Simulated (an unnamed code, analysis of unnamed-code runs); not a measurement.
# Migration in Ba2ZnF6 (I4/mmm): V_F hop (2.9 Å), charge +1

How high is the barrier when F changes place in Ba2ZnF6 (I4/mmm)? The case: V_F hop (2.9 Å), charge +1, in a cell of 54 host atoms with 1 F taken out.

Method: plane-wave PAW DFT, HSE06; nudged elastic band between two relaxed defect structures at fixed charge in a uniform background, in the unnamed code.

### Step 1. The starting structure

The cell holds 53 atoms: 12 Ba, 6 Zn and 35 F. Cell: a = 8.214 Å, b = 12.321 Å, c = 8.445 Å, α = 104.1°, β = 104.1°, γ = 90.0°. It derives from Ba2ZnF6 (space group I4/mmm). Nearest the centre at fractional (0.250, 0.500, 0.500): F16 at 1.45 Å, Ba10 at 2.14 Å, Ba11 at 2.14 Å, F13 at 2.49 Å, F14 at 2.49 Å, F25 at 3.25 Å, F42 at 3.25 Å, F43 at 3.25 Å. The cell carries charge +1.

The cell's shortest repeat is 8.2 Å.

### Step 2. Relaxation of the start point, charge +1

The ends come first: from an unrelaxed start the top is counted from too high an energy, and the barrier comes out too low. Small random displacements break the symmetry of the ideal sites, so that the defect can distort if it gains by it. The charge of +1 is set by the electron count, and a uniform background keeps the cell neutral.

Input file qp1.start/input.yaml:

```yaml
crystal:
  lattice:
    - [0.0, -8.21403543, 0.0]
    - [12.32105314, 0.0, 0.0]
    - [-2.05350886, 2.05350886, 7.92981948]
  atoms:
    - { symbol: Ba, position: [0.42442739, 0.28295159, 0.69770955] }
    - { symbol: Ba, position: [0.07557261, 0.05038174, 0.30229045] }
    - { symbol: Zn, position: [0.25, 0.16666667, 0.0] }
    - { symbol: F, position: [0.31114191, 0.20742794, 0.24456766] }
    - { symbol: F, position: [0.18885809, 0.12590539, 0.75543234] }
    - { symbol: F, position: [0.25, 0.0, 0.0] }
    - { symbol: F, position: [0.125, 0.25, 0.5] }
    - { symbol: F, position: [0.375, 0.08333333, 0.5] }
    - { symbol: F, position: [0.0, 0.16666667, 0.0] }
    - { symbol: Ba, position: [0.42442739, 0.61628492, 0.69770955] }
    - { symbol: Ba, position: [0.07557261, 0.38371508, 0.30229045] }
    - { symbol: Zn, position: [0.25, 0.5, 0.0] }
    - { symbol: F, position: [0.31114191, 0.54076128, 0.24456766] }
    - { symbol: F, position: [0.18885809, 0.45923872, 0.75543234] }
    - { symbol: F, position: [0.25, 0.33333333, 0.0] }
    - { symbol: F, position: [0.125, 0.58333333, 0.5] }
    - { symbol: F, position: [0.0, 0.5, 0.0] }
    - { symbol: Ba, position: [0.42442739, 0.94961826, 0.69770955] }
    - { symbol: Ba, position: [0.07557261, 0.71704841, 0.30229045] }
    - { symbol: Zn, position: [0.25, 0.83333333, 0.0] }
    - { symbol: F, position: [0.31114191, 0.87409461, 0.24456766] }
    - { symbol: F, position: [0.18885809, 0.79257206, 0.75543234] }
    - { symbol: F, position: [0.25, 0.66666667, 0.0] }
    - { symbol: F, position: [0.125, 0.91666667, 0.5] }
    - { symbol: F, position: [0.375, 0.75, 0.5] }
    - { symbol: F, position: [0.0, 0.83333333, 0.0] }
    - { symbol: Ba, position: [0.92442739, 0.28295159, 0.69770955] }
    - { symbol: Ba, position: [0.57557261, 0.05038174, 0.30229045] }
    - { symbol: Zn, position: [0.75, 0.16666667, 0.0] }
    - { symbol: F, position: [0.81114191, 0.20742794, 0.24456766] }
    - { symbol: F, position: [0.68885809, 0.12590539, 0.75543234] }
    - { symbol: F, position: [0.75, 0.0, 0.0] }
    - { symbol: F, position: [0.625, 0.25, 0.5] }
    - { symbol: F, position: [0.875, 0.08333333, 0.5] }
    - { symbol: F, position: [0.5, 0.16666667, 0.0] }
    - { symbol: Ba, position: [0.92442739, 0.61628492, 0.69770955] }
    - { symbol: Ba, position: [0.57557261, 0.38371508, 0.30229045] }
    - { symbol: Zn, position: [0.75, 0.5, 0.0] }
    - { symbol: F, position: [0.81114191, 0.54076128, 0.24456766] }
    - { symbol: F, position: [0.68885809, 0.45923872, 0.75543234] }
    - { symbol: F, position: [0.75, 0.33333333, 0.0] }
    - { symbol: F, position: [0.625, 0.58333333, 0.5] }
    - { symbol: F, position: [0.875, 0.41666667, 0.5] }
    - { symbol: F, position: [0.5, 0.5, 0.0] }
    - { symbol: Ba, position: [0.92442739, 0.94961826, 0.69770955] }
    - { symbol: Ba, position: [0.57557261, 0.71704841, 0.30229045] }
    - { symbol: Zn, position: [0.75, 0.83333333, 0.0] }
    - { symbol: F, position: [0.81114191, 0.87409461, 0.24456766] }
    - { symbol: F, position: [0.68885809, 0.79257206, 0.75543234] }
    - { symbol: F, position: [0.75, 0.66666667, 0.0] }
    - { symbol: F, position: [0.625, 0.91666667, 0.5] }
    - { symbol: F, position: [0.875, 0.75, 0.5] }
    - { symbol: F, position: [0.5, 0.83333333, 0.0] }
total_charge: 1
basis:
  ecutwfc: 420
  xc_grid: 2
hamiltonian:
  xc: hse06
kpoints:
  mp_grid: { grid: [1, 1, 1], shift: [0.25, 0.25, 0.25] }
scf:
  occupations: { method: fixed }
  max_iter: 150
output:
  forces: true
relax:
  f_tol: 0.02
  max_steps: 70
  random_displacement: { amplitude: 0.03, seed: 7149 }
```

Command:

```
dft run input.yaml --threads 32 --pin off --max-ram 84787MiB --backend cuda --events-out ev --progress --plain --runs-dir out --max-vram 78GiB
```

Output:

```text
Warning: kpoints.mp_grid.shift: disabling space-group detection — at a shift other than 0 and half a step a hybrid functional's run that is held to the crystal's symmetry can end above its lowest stat [...]
[...]
exact exchange: scf.exx.singularity resolves to wigner_seitz, which cuts the screened interaction at the faces of the exchange supercell's Wigner-Seitz cell, so that each pair interacts once, at the s [...]
Engine: dft, aarch64-unknown-linux-gnu
[...]
Pseudopotential: Ba, paw, valence charge 10, recommended cutoff 420 eV (normal), Ba.paw
Pseudopotential: Zn, paw, valence charge 12, recommended cutoff 420 eV (normal), Zn.paw
Pseudopotential: F, paw, valence charge 7, recommended cutoff 420 eV (normal), F.paw
Functional definition: HSE06
[...]
Crystal: 53 atoms, lattice volume = 802.542 Å³
Basis set: ecut = 420 eV, 15695 PW (Γ), exchange–correlation on 120×180×120 points (8 copies of the dense FFT grid, shifted against one another)
[...]
SCF 1 converged in 9 iterations: F = -119687.779261 eV  dr2 = 5.47e-8
[...]
relax step   1: F+E_penalty+E_count = -119742.04507624 eV  Δ(F+E_penalty+E_count) = +0.000e0 eV  max|allowed force component| = 1.057e0 eV/Å  Δτ_max = 0.0000 Å  (21 SCF iters, accepted)
[...]
SCF 8 converged in 3 iterations: F = -119742.992232 eV  dr2 = 3.15e-7
[...]
SCF 10 converged in 11 iterations: F = -119743.122362 eV  dr2 = 1.82e-8
[...]
SCF 14 converged in 4 iterations: F = -119743.208207 eV  dr2 = 8.72e-9
[...]
SCF 22 converged in 7 iterations: F = -119743.231691 eV  dr2 = 2.69e-10
[...]
relax step   8: F+E_penalty+E_count = -119743.23169355 eV  Δ(F+E_penalty+E_count) = -2.516e-4 eV  max|allowed force component| = 8.186e-3 eV/Å  Δτ_max = 0.0224 Å  (15 SCF iters, accepted)
[...]
--- Relaxed structure (8 steps of the walk, 8 accepted, 0 SCFs on fresh bases) ---
[...]
```

It took 29 s on 1 × NVIDIA GB200 with 32 threads of Arm Neoverse V2, shared host; peak memory 2.3 GiB.

Step by step:

| step | energy less that of the first step (eV) | largest force component (eV/Å) |
| --- | --- | --- |
| 1 | 0.0000 | 1.0568 |
| 2 | -0.6623 | 0.4545 |
| 3 | -0.9472 | 0.1954 |
| 4 | -1.0774 | 0.1449 |
| 5 | -1.1631 | 0.0424 |
| 6 | -1.1829 | 0.0294 |
| 7 | -1.1864 | 0.0083 |
| 8 | -1.1866 | 0.0082 |

The atoms that moved most (Å, from the sites as typed, ahead of the random displacement, the mean shift of all atoms taken out):

| atom | dx | dy | dz | length |
| --- | --- | --- | --- | --- |
| F17 | -0.023 | 0.007 | -0.514 | 0.515 |
| F14 | 0.056 | -0.489 | -0.020 | 0.493 |
| F40 | -0.022 | 0.451 | -0.003 | 0.451 |
| F4 | 0.425 | 0.019 | 0.007 | 0.426 |
| F6 | 0.047 | -0.302 | 0.295 | 0.425 |
| F32 | 0.008 | 0.398 | 0.013 | 0.398 |
| F15 | -0.014 | 0.173 | -0.347 | 0.388 |
| F13 | -0.273 | 0.229 | -0.099 | 0.370 |

Neighbours of F16 at the end:

| atom | distance (Å) |
| --- | --- |
| Ba10 | 2.585 |
| Ba11 | 2.612 |
| Ba36 | 2.620 |
| Ba19 | 2.646 |
| F14 | 2.762 |
| F13 | 2.798 |
| F39 | 2.880 |
| F25 | 2.891 |
| F43 | 2.919 |

Numbers from this step:

* free energy: -119743.2317 eV
* r.m.s. move of the farther half of the atoms: 0.1908 Å
* largest move from the ideal geometry of this structure, a common shift of the far atoms taken out: 0.5279 Å

The relaxation gained 1.187 eV and ended with a largest force component of 0.0082 eV/Å.

### Step 3. Relaxation of the end point, charge +1

The end point is relaxed in the same cell and settings, so that the two energies compare. Atoms more than 3.2 Å from the middle of the hop start where the first relaxation left them, the nearer ones on or close to their ideal places, with small random displacements.

Input file qp1.end/input.yaml:

```yaml
crystal:
  lattice:
    - [0.0, -8.21403543, 0.0]
    - [12.32105314, 0.0, 0.0]
    - [-2.05350886, 2.05350886, 7.92981948]
  atoms:
    - { symbol: Ba, position: [0.42136352, 0.27524231, 0.7092865] }
    - { symbol: Ba, position: [0.0742736, 0.04889143, 0.30109023] }
[... 1 atom line left out ...]
    - { symbol: F, position: [0.30633905, 0.24208568, 0.24311456] }
[... 2 atom lines left out ...]
    - { symbol: F, position: [0.13013891, 0.25559845, 0.50192821] }
[... 2 atom lines left out ...]
    - { symbol: Ba, position: [0.42442739, 0.61628492, 0.69770955] }
    - { symbol: Ba, position: [0.07557261, 0.38371508, 0.30229045] }
[... 1 atom line left out ...]
    - { symbol: F, position: [0.31114191, 0.54076128, 0.24456766] }
    - { symbol: F, position: [0.18885809, 0.45923872, 0.75543234] }
[... 1 atom line left out ...]
    - { symbol: F, position: [0.375, 0.416667, 0.5] }
[... 2 atom lines left out ...]
    - { symbol: Ba, position: [0.07647138, 0.71373661, 0.30070944] }
[... 5 atom lines left out ...]
    - { symbol: F, position: [0.37470312, 0.74678054, 0.49625013] }
[... 14 atom lines left out ...]
    - { symbol: F, position: [0.6312212, 0.45735995, 0.75274935] }
[... 1 atom line left out ...]
    - { symbol: F, position: [0.6097352, 0.57539311, 0.4931427] }
    - { symbol: F, position: [0.87136718, 0.41930537, 0.50595717] }
[... 9 atom lines left out ...]
    - { symbol: F, position: [0.49733, 0.80616993, -0.00086612] }
total_charge: 1
basis:
  ecutwfc: 420
  xc_grid: 2
hamiltonian:
  xc: hse06
kpoints:
  mp_grid: { grid: [1, 1, 1], shift: [0.25, 0.25, 0.25] }
scf:
  occupations: { method: fixed }
  max_iter: 150
output:
  forces: true
relax:
  f_tol: 0.02
  max_steps: 70
  random_displacement: { amplitude: 0.01, seed: 7149 }
```

Output:

```text
[...]
Crystal: 53 atoms, lattice volume = 802.542 Å³
[...]
SCF 1 converged in 9 iterations: F = -119687.479457 eV  dr2 = 9.04e-8
[...]
hybrid outer 1: dexx = +2.456e1 eV, tail = 2.19e-1 eV
[...]
relax step   2: F+E_penalty+E_count = -119742.61873012 eV  Δ(F+E_penalty+E_count) = -9.871e-1 eV  max|allowed force component| = 9.095e-1 eV/Å  Δτ_max = 0.1950 Å  (12 SCF iters, dr2 threshold 9.13e-5  [...]
[...]
SCF 12 converged in 2 iterations: F = -119743.151128 eV  dr2 = 3.94e-7
[...]
relax step   8: F+E_penalty+E_count = -119743.19370061 eV  Δ(F+E_penalty+E_count) = -3.376e-9 eV  max|allowed force component| = 1.404e-2 eV/Å  Δτ_max = 0.0000 Å  (4 SCF iters, accepted)
[...]
hybrid outer 3: dexx = +4.343e-9 eV, tail = 2.97e-9 eV, Δε = 7.02e-6 eV (about 9.01e-7 eV left of the loop's levels), ΔF = 4.33e-3 eV/Å (tail 2.10e-3)
[...]
SCF 32 converged in 2 iterations: F = -119743.194752 eV  dr2 = 1.03e-9
[...]
--- Relaxed structure (10 steps of the walk, 10 accepted, 0 SCFs on fresh bases) ---
[...]
```

Elapsed: 34 s, on 1 × NVIDIA GB200 with 32 threads; peak memory 2.3 GiB; 2.2 min of CPU time.

Relaxation path:

| step | energy less that of the first step (eV) | largest force component (eV/Å) |
| --- | --- | --- |
| 1 | 0.0000 | 1.2087 |
| 2 | -0.9871 | 0.9095 |
| 3 | -1.4209 | 0.3213 |
| 4 | -1.5195 | 0.0674 |
| 5 | -1.5495 | 0.0317 |
| 6 | -1.5504 | 0.1011 |
| 7 | -1.5621 | 0.0142 |
| 8 | -1.5621 | 0.0140 |
| 9 | -1.5628 | 0.0140 |
| 10 | -1.5632 | 0.0177 |

The atoms that moved most (Å, from the sites as typed, ahead of the random displacement):

| atom | dx | dy | dz | length |
| --- | --- | --- | --- | --- |
| F6 | -0.095 | 0.094 | -0.612 | 0.627 |
| F4 | -0.521 | -0.183 | -0.082 | 0.558 |
| F13 | -0.026 | 0.512 | 0.019 | 0.513 |
| F22 | -0.492 | 0.035 | -0.101 | 0.503 |
| F5 | 0.311 | 0.270 | -0.050 | 0.415 |
| F15 | 0.044 | -0.121 | 0.391 | 0.411 |
| F35 | -0.165 | 0.010 | -0.327 | 0.367 |
| F14 | 0.240 | -0.257 | 0.088 | 0.363 |

Neighbours of F16 at the end:

| atom | distance (Å) |
| --- | --- |
| Ba11 | 2.583 |
| Ba37 | 2.593 |
| Ba10 | 2.618 |
| Ba1 | 2.655 |
| F13 | 2.739 |
| F14 | 2.781 |
| F40 | 2.872 |
| F7 | 2.876 |

Numbers from this step:

```yaml
free_energy: -119743.1948 eV
r_m_s_move_of_the_farther_half_of_the_atoms: 0.1894 Å
largest_move_from_the_ideal_geometry_of_this_structure_a_common_shift_of_the_far_atoms_taken_out: 0.5160 Å
```

The relaxation gained 1.563 eV and ended with a largest force component of 0.018 eV/Å. The end lies 0.037 eV above the start.

[end of part 1 of 2]

[Logs are printed without paths, hosts, clocks, repeated set-up lines and the standing remarks that a program may print on its own settings, such as how far it seeks lower states.]

[Hosts, paths, dates, database ids (printed as entryN), source tags and the programs' standing remarks are cut or masked in the printed files.]
